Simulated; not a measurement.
# V_C (site 2) (+2) in a 108-atom cell of SiC (P6_3mc)

Aim: the structure, spin and electronic states of V_C (site 2) in SiC (P6_3mc) with charge +2. The model is a cell of 108 host atoms with 1 C taken out.

Method: plane-wave PAW DFT, r2SCAN; relaxation and single points of a defect supercell at fixed charge in a uniform background.

### Step 1. The structure

The cell holds 107 atoms: 54 Si and 53 C. Its edges and angles: a = 9.236 Å, b = 9.236 Å, c = 15.108 Å, α = 90.0°, β = 90.0°, γ = 120.0°. It derives from SiC (space group P6_3mc). Nearest the centre at fractional (0.667, 0.667, 0.374): Si62 at 1.88 Å, Si98 at 1.88 Å, Si50 at 1.88 Å, Si101 at 1.89 Å, C70 at 3.08 Å, C105 at 3.08 Å, C58 at 3.08 Å, C8 at 3.08 Å. The cell carries charge +2.

Screening for the image-charge correction: ε∞ = (7.09, 7.09, 7.35), ε0 = (10.43, 10.43, 10.95), computed on the host (DFPT, PBEsol, on the r2SCAN cell), and a cell off the functional's own equilibrium shifts the ionic part.

The cell's shortest repeat is 9.2 Å.

### Step 2. Geometry, r2SCAN

Random displacements of about 0.05 Å break the site symmetry at the start, so that the relaxation can reach a distorted minimum if there is one. Forces are taken at one point at (¼, ¼, ¼). The cell holds 2 electrons fewer than the neutral one, with a uniform background that keeps it neutral on the whole.

qp2.relax/input.yaml reads:

```yaml
crystal:
  lattice:
    - [3.07866498, 0.0, 0.0]
    - [-1.53933249, 2.66620208, 0.0]
    - [0.0, 0.0, 15.1078644]
  atoms:
    - { symbol: Si, position: [0.33333333, 0.66666667, 0.8329854] }
    - { symbol: Si, position: [0.66666667, 0.33333333, 0.3329854] }
    - { symbol: Si, position: [0.66666667, 0.33333333, 0.66650102] }
    - { symbol: Si, position: [0.33333333, 0.66666667, 0.16650102] }
    - { symbol: Si, position: [0.0, 0.0, 0.49972248] }
    - { symbol: Si, position: [0.0, 0.0, 0.99972248] }
    - { symbol: C, position: [0.0, 0.0, 0.87436694] }
    - { symbol: C, position: [0.0, 0.0, 0.37436694] }
    - { symbol: C, position: [0.33333333, 0.66666667, 0.70799668] }
    - { symbol: C, position: [0.66666667, 0.33333333, 0.20799668] }
    - { symbol: C, position: [0.66666667, 0.33333333, 0.54152848] }
    - { symbol: C, position: [0.33333333, 0.66666667, 0.04152848] }
  supercell: [3, 3, 1]
  defects: [{ vacancy: 103 }]
total_charge: 2
basis:
  ecutwfc: 500
  xc_grid: 2
hamiltonian:
  xc: r2scan
  pseudopotentials: { kind: paw, paw: { folder: soft_1 } }
kpoints:
  mp_grid: { grid: [1, 1, 1], shift: [0.25, 0.25, 0.25] }
scf:
  occupations: { method: fixed }
  max_iter: 80
output:
  forces: true
  charged_corrections:
    epsilon: [7.09, 7.09, 7.35]
    static_epsilon: [10.43, 10.43, 10.95]
relax:
  f_tol: 0.02
  max_steps: 80
  random_displacement: { amplitude: 0.05, seed: 7417 }
checkpoint:
  write: "../qp2.relax.run"
  compress: false
  write_wavefunctions: true
  write_every: 100000
```

Command:

```bash
$ dft run input.yaml --threads 8 --pin off --max-ram 15073MiB --backend cpu --events-out ev --progress --plain --runs-dir out
```

Numbers of over 12 decimals in the logs are rounded to 6 here.

Log:

```text
[... repeated set-up lines and file paths are left out, and long positions are rounded to six places ...]
Engine: dft, aarch64-unknown-linux-gnu
Pseudopotentials: kind: paw
Pseudopotential: Si, paw, valence charge 4, recommended cutoff 500 eV (meta_gga), soft_1/Si.paw
Pseudopotential: C, paw, valence charge 4, recommended cutoff 500 eV (meta_gga), soft_1/C.paw
Functional definition: r2SCAN
  parameter k0 = 0.174
  parameter k1 = 0.065
  parameter a1 = 4.9479
  exchange = r2scan_x(k0 = k0, k1 = k1, a1 = a1)
  correlation = r2scan_c
Crystal: 107 atoms, lattice volume = 1116.095 Å³
Basis set: ecut = 500 eV, 28399 PW (Γ), exchange–correlation on 144×144×240 points (8 copies of the dense FFT grid, shifted against one another)
Bands: 320, of which v1, the nominal top of the filled ones, is band 213 counted from 1 (212 counted from 0)
Symmetry: 1 space group operations
k-points: 1
Non-local potential: Si, projectors of the file, l = 0: 2, l = 1: 2, l = 2: 1
Non-local potential: C, projectors of the file, l = 0: 2, l = 1: 2, l = 2: 1
PAW form: soft (Blöchl's): semilocal exchange-correlation on the pseudo side does not see the compensation charge
PAW frozen core: Si, regenerated for the run's functional (the file was generated under x = pbe(κ = 0.804, μ = 0.219515), c = pbe(β = 0.066725))
PAW frozen core: C, regenerated for the run's functional (the file was generated under x = pbe(κ = 0.804, μ = 0.219515), c = pbe(β = 0.066725))
PAW one-centre angular grid: Si, 302 points (default); XC on 160 Gauss nodes
PAW one-centre angular grid: C, 302 points (default); XC on 219 of its mesh's 2255 points in the sphere
Initial density: superposition of atomic densities (chi_scale 0.1, normalization cell, long waves kept (reshape's long-wave potential 0.14 eV rms))
Initial wavefunctions: pseudopotential atomic-orbital guess
Functional: x = r2scan, c = r2scan; τ floored in thin density (d = 2e-4 eV/Å³)
SCF iter   1: F=—  HF=-47959.264782 eV  |F-HF|=—  |Δ(HF+E_count)|=         —  Δρ=1.34e-1  dr2=2.56e2  dr2_τ=2.75e1  ethr=3.10e-3  ⟨swp⟩=5.0  Hψ=1101  notcnv=0  defer=104
preconditioner: auto → Resta (q_TF=auto, 2.324 Å⁻¹)  ε∞=3.9  [insulator: Δε(μ)=3.205 eV  Ē_g=13.583 eV  n_scr=244 (ndim 8)  ℏωp=22.9 eV  f_vac=0.000  ε∞_Penn≈3.9]
SCF iter   2: F=—  HF=-47894.787979 eV  |F-HF|=—  |Δ(HF+E_count)|=    6.45e1  Δρ=4.87e-2  dr2=2.50e1  dr2_τ=2.97e0  ethr=3.10e-3  ⟨swp⟩=4.0  Hψ=670  notcnv=0  defer=104
SCF iter   3: F=—  HF=-47896.375044 eV  |F-HF|=—  |Δ(HF+E_count)|=    1.59e0  Δρ=1.87e-2  dr2=2.60e0  dr2_τ=8.35e-2  ethr=3.10e-3  ⟨swp⟩=3.0  Hψ=500  notcnv=0  defer=104
SCF iter   4: F=—  HF=-47896.909703 eV  |F-HF|=—  |Δ(HF+E_count)|=   5.35e-1  Δρ=1.78e-3  dr2=5.17e-2  dr2_τ=2.88e-3  ethr=6.09e-4  ⟨swp⟩=3.0  Hψ=437  notcnv=0  defer=104
SCF iter   5: F=—  HF=-47896.909277 eV  |F-HF|=—  |Δ(HF+E_count)|=   4.25e-4  Δρ=5.33e-4  dr2=6.08e-3  dr2_τ=2.11e-4  ethr=1.21e-5  ⟨swp⟩=3.0  Hψ=385  notcnv=0  defer=105
SCF iter   6: F=—  HF=-47896.909239 eV  |F-HF|=—  |Δ(HF+E_count)|=   3.79e-5  Δρ=1.53e-4  dr2=2.60e-4  dr2_τ=1.73e-5  ethr=1.43e-6  ⟨swp⟩=3.0  Hψ=482  notcnv=0  defer=105
SCF iter   7: F=—  HF=-47896.909322 eV  |F-HF|=—  |Δ(HF+E_count)|=   8.28e-5  Δρ=4.73e-5  dr2=4.18e-5  dr2_τ=2.33e-6  ethr=6.10e-8  ⟨swp⟩=2.0  Hψ=430  notcnv=0  defer=105
SCF iter   8: F=-47896.909322 eV  HF=-47896.909322 eV  |F-HF|=2.82e-7  |Δ(HF+E_count)|=   4.58e-7  Δρ=1.00e-5  dr2=1.25e-6  dr2_τ=1.24e-7  ethr=2.35e-9  ⟨swp⟩=4.0  Hψ=910  notcnv=0
SCF 1 converged in 8 iterations: F = -47896.909322 eV  dr2 = 1.25e-6
  greatest PAW one-centre occupation: 0.669 electrons in one spin orbital (limit 2), on the C atom at site 23 (counted from 0), in its partial waves of l = 0
relax step   1: F+E_penalty+E_count = -47896.90932152 eV  Δ(F+E_penalty+E_count) = +0.000e0 eV  max|allowed force component| = 2.581e0 eV/Å  Δτ_max = 0.0000 Å  (8 SCF iters, dr2 threshold 1.00e-5 eV, accepted)
[... the SCF cycles and remarks between the steps are left out from here to the last step ...]
relax step   2: F+E_penalty+E_count = -47900.10066362 eV  Δ(F+E_penalty+E_count) = -3.191e0 eV  max|allowed force component| = 1.310e0 eV/Å  Δτ_max = 0.1668 Å  (6 SCF iters, dr2 threshold 1.00e-4 eV, accepted)
relax step   3: F+E_penalty+E_count = -47901.05763042 eV  Δ(F+E_penalty+E_count) = -9.570e-1 eV  max|allowed force component| = 1.808e-1 eV/Å  Δτ_max = 0.0653 Å  (6 SCF iters, dr2 threshold 1.00e-4 eV, accepted)
relax step   4: F+E_penalty+E_count = -47901.05384772 eV  Δ(F+E_penalty+E_count) = +3.783e-3 eV  max|allowed force component| = 1.963e-1 eV/Å  Δτ_max = 0.0223 Å  (5 SCF iters, dr2 threshold 2.04e-6 eV, rejected (line search))
relax step   5: F+E_penalty+E_count = -47901.06421259 eV  Δ(F+E_penalty+E_count) = -6.582e-3 eV  max|allowed force component| = 8.511e-2 eV/Å  Δτ_max = 0.0109 Å  (6 SCF iters, accepted)
relax step   6: F+E_penalty+E_count = -47901.06576074 eV  Δ(F+E_penalty+E_count) = -1.548e-3 eV  max|allowed force component| = 2.310e-2 eV/Å  Δτ_max = 0.0106 Å  (5 SCF iters, dr2 threshold 4.53e-7 eV, accepted)
SCF iter   1: F=—  HF=-47901.066399 eV  |F-HF|=—  |Δ(HF+E_count)|=         —  Δρ=9.30e-5  dr2=1.03e-4  dr2_τ=5.88e-5  ethr=3.37e-7  ⟨swp⟩=5.0  Hψ=620  notcnv=0  defer=105
SCF iter   2: F=—  HF=-47901.066412 eV  |F-HF|=—  |Δ(HF+E_count)|=   1.36e-5  Δρ=5.21e-5  dr2=2.60e-5  dr2_τ=2.07e-7  ethr=2.42e-8  ⟨swp⟩=2.0  Hψ=440  notcnv=0  defer=105
SCF iter   3: F=—  HF=-47901.065964 eV  |F-HF|=—  |Δ(HF+E_count)|=   4.48e-4  Δρ=8.65e-6  dr2=5.43e-7  dr2_τ=5.01e-8  ethr=6.10e-9  ⟨swp⟩=2.0  Hψ=430  notcnv=0  defer=99
SCF iter   4: F=-47901.065965 eV  HF=-47901.065965 eV  |F-HF|=1.78e-8  |Δ(HF+E_count)|=   3.25e-7  Δρ=2.29e-6  dr2=4.52e-8  dr2_τ=2.61e-9  ethr=2.35e-11  ⟨swp⟩=5.0  Hψ=1084  notcnv=0
SCF 7 converged in 4 iterations: F = -47901.065965 eV  dr2 = 4.52e-8
relax step   7: F+E_penalty+E_count = -47901.06596454 eV  Δ(F+E_penalty+E_count) = -2.038e-4 eV  max|allowed force component| = 1.415e-2 eV/Å  Δτ_max = 0.0038 Å  (4 SCF iters, accepted)
NSCF: frozen V_eff on 1 k-points
the band table was solved once a step of the walk had ended and its energy, with any forces and stress, was formed, with the checks that follow a solve (1685 applications of the Hamiltonian). They found nothing against the state; [...]
iter 1 solved again at ethr=1.06e-11 eV; its pass at ethr=3.10e-3 eV (dr2=4.52e-8 eV) is discarded
SCF iter   1: F=—  HF=-47901.065965 eV  |F-HF|=—  |Δ(HF+E_count)|=         —  Δρ=2.29e-6  dr2=4.52e-8  dr2_τ=2.61e-9  ethr=1.06e-11  ⟨swp⟩=1.0  Hψ=888  notcnv=0
SCF iter   2: F=-47901.065965 eV  HF=-47901.065965 eV  |F-HF|=1.06e-8  |Δ(HF+E_count)|=   1.47e-8  Δρ=1.38e-6  dr2=1.56e-8  dr2_τ=3.11e-10  ethr=1.06e-11  ⟨swp⟩=3.0  Hψ=737  notcnv=0
SCF 8 converged in 2 iterations: F = -47901.065965 eV  dr2 = 1.56e-8
NSCF: frozen V_eff on 1 k-points
the band table was solved once a step of the walk had ended and its energy, with any forces and stress, was formed, with the checks that follow a solve (1045 applications of the Hamiltonian). They found nothing against the state; [...]
SCF converged after 2 iterations
Free energy (F): -47901.065965 eV
Harris-Foulkes:  -47901.065965 eV  (|F-HF|=1.06e-8)
Internal energy: -47901.065965 eV  (E = F + TS)
E sigma→0 (E₀):  -47901.065965 eV
Fermi energy:    9.050032 eV
--- Per-component energies (eV) ---
  E_band       = 1314.558716
  E_kinetic    = 7078.404045
  E_local      = -5276.832491  (includes V_loc(G=0)·N_el)
  E_nonlocal   = 2350.016877
  E_hartree    = 1814.304623
  E_xc         = -5405.557772
  E_vxc        = -6262.120373  (∫ρ·V_xc dr)
  E_paw        = -33370.357118  (= ΣΔE_a)
  E_vpaw       = -494.496624  (= ΣTr[D̂ρ^β])
  E_aug_tail   = 0.000798  (compensation charges beyond the density's cutoff)
  E_vtau       = 290.977045  (kinetic-family band-sum trace: ∫τ·v_τ [+ j·A + Jᵃ·Aᵃ] dr)
  E_ewald      = -15085.604524
  E_core_change = -5.440403  (= ΣΔE_core)
  E_smearing   = -0.000000  (= −TS)
  E_closure    = 0.000000  (closes the sum)
  E_deformation_potential = 35.943400  (in the stress; not in F)
  Σ components = -47901.065965   (vs F -47901.065965, Δ=0.00e0)
--- Forces (eV/Å), atoms counted from 1 ---
  atom   1  Si     0.00070301    -0.00069299    -0.00209499
  atom   2  Si     0.00038145    -0.00201852    -0.00403812
  [... 5 atoms left out ...]
  atom   8  C     -0.00140177    -0.00165722     0.00336175
  [... 41 atoms left out ...]
  atom  50  Si    -0.00132519    -0.00655549    -0.00392669
  [... 7 atoms left out ...]
  atom  58  C     -0.00020735     0.00136428     0.00475718
  [... 3 atoms left out ...]
  atom  62  Si     0.01416026    -0.00812082     0.00783587
  [... 5 atoms left out ...]
  atom  68  C     -0.00346582     0.00211342    -0.00239341
  [... 1 atom left out ...]
  atom  70  C     -0.00292872     0.00282729    -0.00414216
  [... 9 atoms left out ...]
  atom  80  C      0.00057324     0.00369998    -0.00157278
  [... 17 atoms left out ...]
  atom  98  Si     0.00013296     0.00091372    -0.00045586
  [... 2 atoms left out ...]
  atom 101  Si    -0.00290714    -0.00111439    -0.01134569
  [... 3 atoms left out ...]
  atom 105  C     -0.00153904    -0.00233810     0.00176532
  [... 2 atoms left out ...]
  max |Σ_I F_I| component: 7.53e-2 eV/Å
--- Charged-cell corrections in eV (Makov–Payne, q = +2.000 e, ε = [10.430, 10.430, 10.950]) ---
  F (periodic)     = -47901.065965  (uncorrected; the corrections below are reported, never added to it)
  E_corr1          = +0.666091  (monopole, q²α_M/2ε̄L, of the cell on which ε is isotropic)
  F Makov-Payne    = -47900.399874  (F + E_corr1; no measured alignment; for a localised charge, not one spread in a band: unchecked)
  no potential alignment in this run, which stands beside a crystal: run the host's input off dft write-host-input, and read the two finished runs by dft place-levels (neither reads a slab, a wire or a sheet, whose cell leaves a vacuum)
--- Band table (eV) ---
  k-point 0: bands = ["-6.5289", "-6.1809", "-6.0760", "-6.0037", [... 312 left out ...] "17.9896", "18.0092", "18.0335", "18.0618"]
--- Relaxed structure (7 steps of the walk, 6 accepted, 0 SCFs on fresh bases) ---
  F+E_penalty+E_count = -47901.06596454 eV   max|allowed force component| = 1.415e-2 eV/Å
  atoms:
    - { symbol: Si, position: [0.111146, 0.221460, 0.833166] }
    - { symbol: Si, position: [0.221813, 0.110796, 0.332465] }
    [... 5 atoms left out ...]
    - { symbol: C, position: [-0.001717, -0.000319, 0.374567] }
    [... 41 atoms left out ...]
    - { symbol: Si, position: [0.547865, 0.430325, 0.330061] }
    [... 7 atoms left out ...]
    - { symbol: C, position: [0.556240, 0.446829, 0.208454] }
    [... 3 atoms left out ...]
    - { symbol: Si, position: [0.549095, 0.783685, 0.330367] }
    [... 5 atoms left out ...]
    - { symbol: C, position: [0.332683, 0.665022, 0.374991] }
    [... 1 atom left out ...]
    - { symbol: C, position: [0.555986, 0.776686, 0.208254] }
    [... 9 atoms left out ...]
    - { symbol: C, position: [0.667621, 6.103185737549383e-5, 0.375044] }
    [... 17 atoms left out ...]
    - { symbol: Si, position: [0.902287, 0.784760, 0.329923] }
    [... 2 atoms left out ...]
    - { symbol: Si, position: [0.665695, 0.666738, 0.508410] }
    [... 3 atoms left out ...]
    - { symbol: C, position: [0.885862, 0.776371, 0.208332] }
    [... 2 atoms left out ...]
```

It took 3.7 min on 8 threads of Arm Neoverse N1, shared host; peak memory 3 GiB.

Relaxation path:

| step | energy less that of the first step (eV) | largest force component (eV/Å) |
| --- | --- | --- |
| 1 | 0.0000 | 2.5806 |
| 2 | -3.1913 | 1.3097 |
| 3 | -4.1483 | 0.1808 |
| 4 | -4.1445 | 0.1963 |
| 5 | -4.1549 | 0.0851 |
| 6 | -4.1564 | 0.0231 |
| 7 | -4.1566 | 0.0141 |

Relaxation step 4 was tried and not accepted.

The atoms that moved most (Å, from the sites as typed, ahead of the random displacement, the mean shift of all atoms taken out):

| atom | dx | dy | dz | length |
| --- | --- | --- | --- | --- |
| Si101 | -0.009 | 0.004 | 0.132 | 0.132 |
| Si98 | 0.092 | 0.059 | -0.046 | 0.119 |
| Si50 | -0.005 | -0.110 | -0.044 | 0.118 |
| Si62 | -0.086 | 0.051 | -0.039 | 0.107 |
| Si63 | 0.000 | 0.000 | 0.026 | 0.026 |
| Si51 | -0.001 | 0.002 | 0.024 | 0.024 |
| C58 | -0.004 | 0.022 | 0.007 | 0.024 |
| Si99 | -0.003 | 0.000 | 0.023 | 0.023 |

The largest force component ends at 0.0141 eV/Å, within the tolerance of 0.02 eV/Å. The energy fell by 4.16 eV, counted from the randomly displaced start.

The atoms nearest to the centre after the run:

| atom | distance (Å) |
| --- | --- |
| Si62 | 1.991 |
| Si98 | 2.001 |
| Si50 | 2.005 |
| Si101 | 2.025 |
| C105 | 3.060 |
| C32 | 3.061 |
| C58 | 3.062 |
| C92 | 3.064 |
| C70 | 3.068 |
| C8 | 3.069 |
| C106 | 3.070 |
| C59 | 3.074 |
| C80 | 3.075 |
| C56 | 3.076 |
| C68 | 3.077 |
| C71 | 3.082 |

(Continued in part 2 of 2.)

[Logs are printed without paths, hosts, clocks, repeated set-up lines and the standing remarks that a program may print on its own settings, such as how far it seeks lower states.]

[Hosts, paths, dates, database ids (printed as entryN), source tags and the programs' standing remarks are cut or masked in the printed files.]

[A defect's name tells the site on which it was built; relaxed atoms can leave that site.]

[For some hosts the program warned that the k-mesh of the response run may be too coarse for force constants and the static dielectric constant; such warnings are not shown here.]
